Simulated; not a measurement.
## Polarisability and absorbance of two-dimensional MoS2

Aim: how much light one layer of MoS2 absorbs, and at which energies.

Method: DFT, PBE, plane-wave PAW, default files, scalar-relativistic, independent-particle optical response without local fields.

### Step 1. Starting point

The cell holds 3 atoms: 1 Mo and 2 S. Its edges and angles: a = 3.160 Å, b = 3.160 Å, c = 29.962 Å, α = 90.0°, β = 90.0°, γ = 60.0°. It derives from MoS2. One layer cut from layered MoS2. Vacuum lies along c. The height across the vacuum is the one that the program set for its solve, not the one typed.

### Step 2. Relaxation

The structure was built or cut out here, so it is relaxed before any spectrum is computed.

This step: DFT, PBE, plane-wave PAW, default files, scalar-relativistic, relaxation.

input.yaml reads:

```yaml
crystal:
  lattice:
    - [3.16, 0.0, 0.0]
    - [1.58, 2.73664028, 0.0]
    - [0.0, 0.0, 19.08115]
  atoms:
    - { symbol: Mo, position: [0.66666667, 0.66666667, 0.50016115] }
    - { symbol: S, position: [0.0, 0.0, 0.41926194] }
    - { symbol: S, position: [0.0, 0.0, 0.58073806] }
  periodic: [true, true, false]
kpoints:
  mp_grid: { grid: [10, 10, 1] }
scf:
  occupations: { method: fermi_dirac, width: 0.05 }
hamiltonian:
  xc: pbe
  pseudopotentials: { kind: paw }
output:
  forces: true
  stress: true
relax:
  f_tol: 0.02
  max_steps: 50
  cell: {}
```

Launch:

```
dft run input.yaml --threads 4 --pin off --max-ram 8192MiB --backend cpu --events-out ev --progress --plain --runs-dir out
```

Numbers of over 12 decimals in the logs are rounded to 6 here.

Log:

```text
Warning: crystal.periodic: the lattice vector that does not repeat stood 0.000° off the slab's normal, 19.081 Å along it as the deck builds it. The run solves the slab on a vector along the normal, 29.962 Å long, with every atom where it was (on the deck's vector they left 16.00 Å outside them, and the widest stretch free of ions among them is 1.54 Å). A fractional position that the run reports is one of the run's ce [...]
crystal.periodic: the lattice vector that does not repeat stood 0.000° off the slab's normal, 19.081 Å along it as the deck builds it. The run solves the slab on a vector along the normal, 29.962 Å long, with every atom where it was (on the deck's vector they left 16.00 Å outside them, and the widest stretch free of ions among them is 1.54 Å). A fractional position that the run reports is one of the run's cell, which [...]
Engine: dft, x86_64-unknown-linux-gnu
Pseudopotentials: kind: paw
Pseudopotential: Mo, paw, valence charge 14, recommended cutoff 420 eV (normal), Mo.paw
Pseudopotential: S, paw, valence charge 6, recommended cutoff 420 eV (normal), S.paw
Functional definition: PBE
  parameter kappa = 0.804
  parameter beta = 0.066725
  exchange = pbe_x(kappa = kappa, mu = beta*pi^2/3)
  correlation = pbe_c(beta = beta)
Crystal: 3 atoms, lattice volume = 259.107 Å³
Basis set: ecut = 420 eV, 4997 PW (Γ), exchange–correlation on 48×48×432 points (8 copies of the dense FFT grid, shifted against one another)
Bands: 17, of which v1, the nominal top of the filled ones, is band 13 counted from 1 (12 counted from 0)
Symmetry: 6 space group operations
Space group: P3m1 (ITA 156), of the structure as read, at distance tolerance 6.4e-5 Å
k-points: 14 of 100 (time reversal used)
Non-local potential: Mo, projectors of the file, l = 0: 3, l = 1: 2, l = 2: 2, l = 3: 1
Non-local potential: S, projectors of the file, l = 0: 2, l = 1: 2, l = 2: 2
PAW form: soft (Blöchl's): semilocal exchange-correlation on the pseudo side does not see the compensation charge
PAW one-centre angular grid: Mo, 590 points (default); XC on 64 Gauss nodes
PAW one-centre angular grid: S, 110 points (default); XC on 64 Gauss nodes
Initial density: superposition of atomic densities (neutral atoms: chi_scale 0, normalization atom), corrected by the library's trained network
Initial wavefunctions: pseudopotential atomic-orbital guess
Functional: x = pbe(κ = 0.804, μ = 0.219515), c = pbe(β = 0.066725)
SCF iter   1: F=—  HF=-6762.783934 eV  |F-HF|=—  |Δ(HF+E_count)|=         —  Δρ=2.56e-3  dr2=7.85e-3  ethr=1.77e-3  ⟨swp⟩=14.8  Hψ=2411  notcnv=0
preconditioner: auto → none  [insulator: Δε(μ)=1.782 eV  Ē_g=8.194 eV  σ=0.050 eV  W_gap=1.00  n_scr=16 (ndim 8)  ℏωp=9.8 eV  f_vac=0.766  D(μ)=0.00/eV (n_scr^D=0)  ε∞_Penn≈2.4]
SCF iter   2: F=—  HF=-6762.792644 eV  |F-HF|=—  |Δ(HF+E_count)|=   8.71e-3  Δρ=2.04e-3  dr2=2.16e-2  ethr=3.02e-5  ⟨swp⟩=3.4  Hψ=753  notcnv=0
SCF iter   3: F=—  HF=-6762.791514 eV  |F-HF|=—  |Δ(HF+E_count)|=   1.13e-3  Δρ=1.24e-3  dr2=5.36e-3  ethr=3.02e-5  ⟨swp⟩=3.2  Hψ=527  notcnv=0
SCF iter   4: F=—  HF=-6762.793141 eV  |F-HF|=—  |Δ(HF+E_count)|=   1.63e-3  Δρ=6.35e-4  dr2=7.16e-3  ethr=2.06e-5  ⟨swp⟩=2.2  Hψ=304  notcnv=0
SCF iter   5: F=—  HF=-6762.792661 eV  |F-HF|=—  |Δ(HF+E_count)|=   4.80e-4  Δρ=1.50e-4  dr2=1.14e-4  ethr=2.06e-5  ⟨swp⟩=2.3  Hψ=290  notcnv=0
SCF iter   6: F=—  HF=-6762.792717 eV  |F-HF|=—  |Δ(HF+E_count)|=   5.67e-5  Δρ=6.33e-5  dr2=1.58e-5  ethr=4.37e-7  ⟨swp⟩=3.7  Hψ=560  notcnv=0
SCF iter   7: F=—  HF=-6762.792725 eV  |F-HF|=—  |Δ(HF+E_count)|=   7.29e-6  Δρ=1.59e-5  dr2=6.44e-7  ethr=6.08e-8  ⟨swp⟩=3.0  Hψ=428  notcnv=0
SCF iter   8: F=-6762.792725 eV  HF=-6762.792725 eV  |F-HF|=1.53e-7  |Δ(HF+E_count)|=   2.61e-7  Δρ=6.52e-6  dr2=5.88e-8  ethr=3.85e-10  ⟨swp⟩=5.9  Hψ=1481  notcnv=0
SCF 1 converged in 8 iterations: F = -6762.792725 eV  dr2 = 5.88e-8
  greatest PAW one-centre occupation: 0.998 electrons in one spin orbital (limit 2), on the Mo atom at site 0 (counted from 0), in its partial waves of l = 0
relax step   1: F+E_penalty+E_count = -6762.79272503 eV  Δ(F+E_penalty+E_count) = +0.000e0 eV  max|allowed force component| = 6.403e-1 eV/Å  Δτ_max = 0.0000 Å  P = +2.498 N/m  Ω = 259.107 Å³  fix = [c, alpha, beta]  reactions: c +0.000 N/m  (8 SCF iters, dr2 threshold 1.00e-7 eV, accepted)
Crystal: 3 atoms, lattice volume = 261.960 Å³
Basis set: ecut = 420 eV, 5129 PW (Γ), exchange–correlation on 48×48×432 points (8 copies of the dense FFT grid, shifted against one another)
Initial density: handed on by an earlier stage of this run
Initial wavefunctions: those handed on with the density
iter 1 solved again at ethr=4.32e-5 eV; its pass at ethr=3.10e-3 eV (dr2=1.12e-2 eV) is discarded
SCF iter   1: F=—  HF=-6762.815984 eV  |F-HF|=—  |Δ(HF+E_count)|=         —  Δρ=1.41e-3  dr2=1.07e-2  ethr=4.32e-5  ⟨swp⟩=2.3  Hψ=2144  notcnv=0
preconditioner: auto → none  [insulator: Δε(μ)=1.915 eV  Ē_g=8.021 eV  σ=0.050 eV  W_gap=1.00  n_scr=16 (ndim 8)  ℏωp=9.7 eV  f_vac=0.765  D(μ)=0.00/eV (n_scr^D=0)  ε∞_Penn≈2.5]
SCF iter   2: F=—  HF=-6762.821049 eV  |F-HF|=—  |Δ(HF+E_count)|=   5.06e-3  Δρ=2.39e-3  dr2=5.02e-2  ethr=4.12e-5  ⟨swp⟩=3.0  Hψ=560  notcnv=0  recentre
SCF iter   3: F=—  HF=-6762.814478 eV  |F-HF|=—  |Δ(HF+E_count)|=   6.57e-3  Δρ=7.13e-4  dr2=1.93e-3  ethr=4.12e-5  ⟨swp⟩=3.1  Hψ=532  notcnv=0
SCF iter   4: F=—  HF=-6762.814842 eV  |F-HF|=—  |Δ(HF+E_count)|=   3.64e-4  Δρ=5.02e-4  dr2=6.61e-3  ethr=7.41e-6  ⟨swp⟩=2.4  Hψ=453  notcnv=0  recentre
SCF iter   5: F=—  HF=-6762.814258 eV  |F-HF|=—  |Δ(HF+E_count)|=   5.84e-4  Δρ=2.24e-4  dr2=9.00e-5  ethr=7.41e-6  ⟨swp⟩=2.9  Hψ=355  notcnv=0
SCF iter   6: F=—  HF=-6762.814238 eV  |F-HF|=—  |Δ(HF+E_count)|=   1.99e-5  Δρ=9.56e-5  dr2=1.07e-5  ethr=3.46e-7  ⟨swp⟩=3.5  Hψ=488  notcnv=0
SCF iter   7: F=—  HF=-6762.814239 eV  |F-HF|=—  |Δ(HF+E_count)|=   9.12e-7  Δρ=3.35e-5  dr2=1.36e-6  ethr=4.12e-8  ⟨swp⟩=3.2  Hψ=447  notcnv=0
SCF iter   8: F=-6762.814239 eV  HF=-6762.814239 eV  |F-HF|=3.52e-8  |Δ(HF+E_count)|=   1.46e-7  Δρ=5.97e-6  dr2=7.78e-8  ethr=1.15e-9  ⟨swp⟩=5.3  Hψ=1380  notcnv=0
SCF 2 converged in 8 iterations: F = -6762.814239 eV  dr2 = 7.78e-8
relax step   2: F+E_penalty+E_count = -6762.81423918 eV  Δ(F+E_penalty+E_count) = -2.151e-2 eV  max|allowed force component| = 1.577e-1 eV/Å  Δτ_max = 0.0340 Å  P = +0.085 N/m  Ω = 261.960 Å³  energy of the carried Pulay correction = -6.649e-5 eV  fix = [c, alpha, beta]  reactions: c +0.000 N/m  (8 SCF iters, dr2 threshold 3.00e-7 eV, accepted)
Crystal: 3 atoms, lattice volume = 263.817 Å³
Basis set: ecut = 420 eV, 5225 PW (Γ), exchange–correlation on 48×48×432 points (8 copies of the dense FFT grid, shifted against one another)
iter 1 solved again at ethr=2.37e-6 eV; its pass at ethr=3.10e-3 eV (dr2=6.16e-4 eV) is discarded
SCF iter   1: F=—  HF=-6762.815968 eV  |F-HF|=—  |Δ(HF+E_count)|=         —  Δρ=4.76e-4  dr2=5.75e-4  ethr=2.37e-6  ⟨swp⟩=4.6  Hψ=2381  notcnv=0
preconditioner: auto → none  [insulator: Δε(μ)=1.765 eV  Ē_g=8.008 eV  σ=0.050 eV  W_gap=1.00  n_scr=16 (ndim 8)  ℏωp=9.7 eV  f_vac=0.767  D(μ)=0.00/eV (n_scr^D=0)  ε∞_Penn≈2.5]
SCF iter   2: F=—  HF=-6762.815869 eV  |F-HF|=—  |Δ(HF+E_count)|=   9.88e-5  Δρ=2.75e-4  dr2=3.36e-4  ethr=2.21e-6  ⟨swp⟩=2.9  Hψ=477  notcnv=0
SCF iter   3: F=—  HF=-6762.815898 eV  |F-HF|=—  |Δ(HF+E_count)|=   2.89e-5  Δρ=2.84e-4  dr2=5.96e-4  ethr=1.29e-6  ⟨swp⟩=2.5  Hψ=391  notcnv=0
SCF iter   4: F=—  HF=-6762.815821 eV  |F-HF|=—  |Δ(HF+E_count)|=   7.69e-5  Δρ=8.08e-5  dr2=1.49e-5  ethr=1.29e-6  ⟨swp⟩=3.2  Hψ=373  notcnv=0
SCF iter   5: F=—  HF=-6762.815820 eV  |F-HF|=—  |Δ(HF+E_count)|=   1.48e-6  Δρ=6.53e-5  dr2=1.33e-4  ethr=5.74e-8  ⟨swp⟩=3.9  Hψ=534  notcnv=0
SCF iter   6: F=-6762.815808 eV  HF=-6762.815808 eV  |F-HF|=5.92e-8  |Δ(HF+E_count)|=   1.16e-5  Δρ=1.35e-5  dr2=2.73e-7  ethr=1.15e-9  ⟨swp⟩=7.1  Hψ=1509  notcnv=0
SCF 3 converged in 6 iterations: F = -6762.815808 eV  dr2 = 2.73e-7
relax step   3: F+E_penalty+E_count = -6762.81580816 eV  Δ(F+E_penalty+E_count) = -1.569e-3 eV  max|allowed force component| = 1.395e-2 eV/Å  Δτ_max = 0.0127 Å  P = -0.179 N/m  Ω = 263.817 Å³  energy of the carried Pulay correction = -1.094e-4 eV  fix = [c, alpha, beta]  reactions: c -0.000 N/m  (6 SCF iters, dr2 threshold 3.00e-7 eV, accepted)
[...]
relax step   4: F+E_penalty+E_count = -6762.81596531 eV  Δ(F+E_penalty+E_count) = -1.571e-4 eV  max|allowed force component| = 1.307e-3 eV/Å  Δτ_max = 0.0020 Å  P = -0.006 N/m  Ω = 263.182 Å³  energy of the carried Pulay correction = -9.475e-5 eV  fix = [c, alpha, beta]  reactions: c -0.000 N/m  (7 SCF iters, dr2 threshold 4.68e-8 eV, accepted)
Initial wavefunctions: pseudopotential atomic-orbital guess (no wavefunctions were taken with the density)
iter 1 solved again at ethr=1.41e-7 eV; its pass at ethr=3.10e-3 eV (dr2=3.66e-5 eV) is discarded
SCF iter   1: F=—  HF=-6762.815777 eV  |F-HF|=—  |Δ(HF+E_count)|=         —  Δρ=3.12e-5  dr2=9.40e-8  ethr=1.41e-7  ⟨swp⟩=6.8  Hψ=3625  notcnv=0
preconditioner: auto → none  [insulator: Δε(μ)=1.794 eV  Ē_g=8.020 eV  σ=0.050 eV  W_gap=1.00  n_scr=16 (ndim 8)  ℏωp=9.7 eV  f_vac=0.766  D(μ)=0.00/eV (n_scr^D=0)  ε∞_Penn≈2.5]
SCF iter   2: F=—  HF=-6762.815944 eV  |F-HF|=—  |Δ(HF+E_count)|=   1.67e-4  Δρ=1.57e-5  dr2=1.52e-7  ethr=3.62e-10  ⟨swp⟩=4.3  Hψ=657  notcnv=0
SCF iter   3: F=—  HF=-6762.815999 eV  |F-HF|=—  |Δ(HF+E_count)|=   5.54e-5  Δρ=1.14e-5  dr2=1.38e-6  ethr=3.62e-10  ⟨swp⟩=3.9  Hψ=496  notcnv=0  recentre
SCF iter   4: F=—  HF=-6762.816053 eV  |F-HF|=—  |Δ(HF+E_count)|=   5.39e-5  Δρ=1.25e-6  dr2=1.75e-9  ethr=3.62e-10  ⟨swp⟩=3.6  Hψ=433  notcnv=0
SCF iter   5: F=—  HF=-6762.816054 eV  |F-HF|=—  |Δ(HF+E_count)|=   1.45e-6  Δρ=7.30e-7  dr2=6.61e-10  ethr=6.72e-12  ⟨swp⟩=3.9  Hψ=594  notcnv=0
SCF iter   6: F=—  HF=-6762.816055 eV  |F-HF|=—  |Δ(HF+E_count)|=   4.40e-7  Δρ=4.60e-7  dr2=2.38e-10  ethr=2.54e-12  ⟨swp⟩=2.8  Hψ=383  notcnv=0
SCF iter   7: F=—  HF=-6762.816055 eV  |F-HF|=—  |Δ(HF+E_count)|=   3.78e-7  Δρ=1.96e-7  dr2=5.51e-11  ethr=1.00e-12  ⟨swp⟩=3.4  Hψ=466  notcnv=0
SCF iter   8: F=-6762.816055 eV  HF=-6762.816055 eV  |F-HF|=1.37e-8  |Δ(HF+E_count)|=   1.70e-7  Δρ=5.91e-8  dr2=1.29e-11  ethr=1.00e-12  ⟨swp⟩=10.4  Hψ=1575  notcnv=0
SCF 5 converged in 8 iterations: F = -6762.816055 eV  dr2 = 1.29e-11
relax step   5: F+E_penalty+E_count = -6762.81605523 eV  Δ(F+E_penalty+E_count) = -8.992e-5 eV  max|allowed force component| = 1.318e-3 eV/Å  Δτ_max = 0.0000 Å  P = -0.006 N/m  Ω = 263.182 Å³  fix = [c, alpha, beta]  reactions: c -0.000 N/m  stress off target by 5.90e-3 N/m on what of the cell is left free  SCF on the basis re-selected at this cell (its energy is not comparable with the rows above)  (8 SCF iters)
basis re-selected at this cell: Δ(F+E_penalty+E_count) = -8.992e-5 eV, ΔP = -0.000 N/m vs the last step (what re-selecting the basis moved, of the pressure what is left beyond the Pulay correction that the steps carried, after the strain that the cell walked since its last selection, with what the two solves' SCF thresholds leave and, on support functions, any second-order correction that the steps lacked; it is no m [...]
SCF converged after 8 iterations
Free energy (F): -6762.816055 eV
Harris-Foulkes:  -6762.816055 eV  (|F-HF|=1.37e-8)
Internal energy: -6762.816055 eV  (E = F + TS)
E sigma→0 (E₀):  -6762.816055 eV
Fermi energy:    -5.065451 eV
--- Per-component energies (eV) ---
  E_band       = -576.059237
  E_kinetic    = 654.890941
  E_local      = -44008.178720  (includes V_loc(G=0)·N_el)
  E_nonlocal   = 199.061270
  E_hartree    = 21567.888458
  E_xc         = -378.033283
  E_vxc        = -404.341709  (∫ρ·V_xc dr)
  E_paw        = -4401.470450  (= ΣΔE_a)
  E_vpaw       = -153.267663  (= ΣTr[D̂ρ^β])
  E_aug_tail   = 0.000043  (compensation charges beyond the density's cutoff)
  E_ewald      = 19603.025686
  E_smearing   = -0.000000  (= −TS)
  E_closure    = -0.000000  (closes the sum)
  Σ components = -6762.816055   (vs F -6762.816055, Δ=0.00e0)
--- Forces (eV/Å), atoms counted from 1 ---
  atom   1  Mo     0.00000000     0.00000000     0.00051670
  atom   2  S      0.00000000     0.00000000     0.00080110
  atom   3  S      0.00000000     0.00000000    -0.00131799
  max |Σ_I F_I| component: 1.82e-7 eV/Å
--- 2D stress c σ (N/m, compression-positive) ---
       -0.005896       0.000000      -0.000000
       -0.000000      -0.005896       0.000000
       -0.000000       0.000000      -0.000000
  P = ½ c Tr σ = -0.0059 N/m
--- Relaxed structure (4 steps of the walk, 4 accepted, 1 SCFs on fresh bases) ---
  F+E_penalty+E_count = -6762.81605523 eV   max|allowed force component| = 1.318e-3 eV/Å   (the final SCF, on the basis selected at the relaxed cell)
  cell:  # Å, volume = 263.1823 Å³
    - [3.184751, 1.8319246196097296e-18, 0]
    - [1.592375, 2.758075, 0]
    - [0, 0, 29.962300134276]
  atoms:
    - { symbol: Mo, position: [0.666667, 0.666667, 0.318453] }
    - { symbol: S, position: [-4.9343245492941374e-17, -4.9343245492941355e-17, 0.266298] }
    - { symbol: S, position: [-4.9343245492941374e-17, -4.9343245492941355e-17, 0.370610] }
```

Run time: 7.3 s. Hardware: 4 threads of Intel Xeon Platinum 8559C (Emerald Rapids), shared host; peak memory 0.56 GiB.

With the open boundary the program solves in a cell lengthened to 30.0 Å along the normal; volumes below are of that cell.

Step by step:

| step | energy less that of the first step (eV) | largest force component (eV/Å) | volume (Å³) |
| --- | --- | --- | --- |
| 1 | 0.0000 | 0.6403 | 259.11 |
| 2 | -0.0215 | 0.1577 | 261.96 |
| 3 | -0.0231 | 0.0140 | 263.82 |
| 4 | -0.0232 | 0.0013 | 263.18 |
| 5* | -0.0233 | 0.0013 | 263.18 |

Relaxation steps marked * repeat the geometry before them on a plane-wave basis chosen anew for their cell, so energy and pressure can jump there.

Forces are held to the 6 operations that the run works with; a distortion that breaks them can't arise in this run.

| cell as run | before | after | change |
| --- | --- | --- | --- |
| a (Å) | 3.160 | 3.185 | +0.8 % |
| b (Å) | 3.160 | 3.185 | +0.8 % |

The atoms that moved most (Å, along periodic axes as changes of fractional coordinates times the final cell, across vacuum about the mean position):

| atom | dx | dy | dz | length |
| --- | --- | --- | --- | --- |
| S3 | 0.000 | 0.000 | 0.023 | 0.023 |
| S2 | 0.000 | 0.000 | -0.021 | 0.021 |

Final coordinates:

```cif
data_structure
_symmetry_space_group_name_H-M 'P 1'
_symmetry_Int_Tables_number 1
_cell_length_a 3.1848
_cell_length_b 3.1848
_cell_length_c 29.9623
_cell_angle_alpha 90.000
_cell_angle_beta 90.000
_cell_angle_gamma 60.000
_cell_volume 263.18
loop_
_atom_site_label
_atom_site_type_symbol
_atom_site_fract_x
_atom_site_fract_y
_atom_site_fract_z
_atom_site_occupancy
Mo1 Mo 0.66667 0.66667 0.31845 1
S2 S 0.00000 0.00000 0.26630 1
S3 S 0.00000 0.00000 0.37061 1
```

The relaxation ends with a largest force component of 0.0013 eV/Å.

[end of part 1 of 2]

[Logs are printed without paths, hosts, clocks, repeated set-up lines and the standing remarks that a program may print on its own settings, such as how far it seeks lower states.]

[Hosts, paths, dates, database ids (printed as entryN), source tags and the programs' standing remarks are cut or masked in the printed files.]
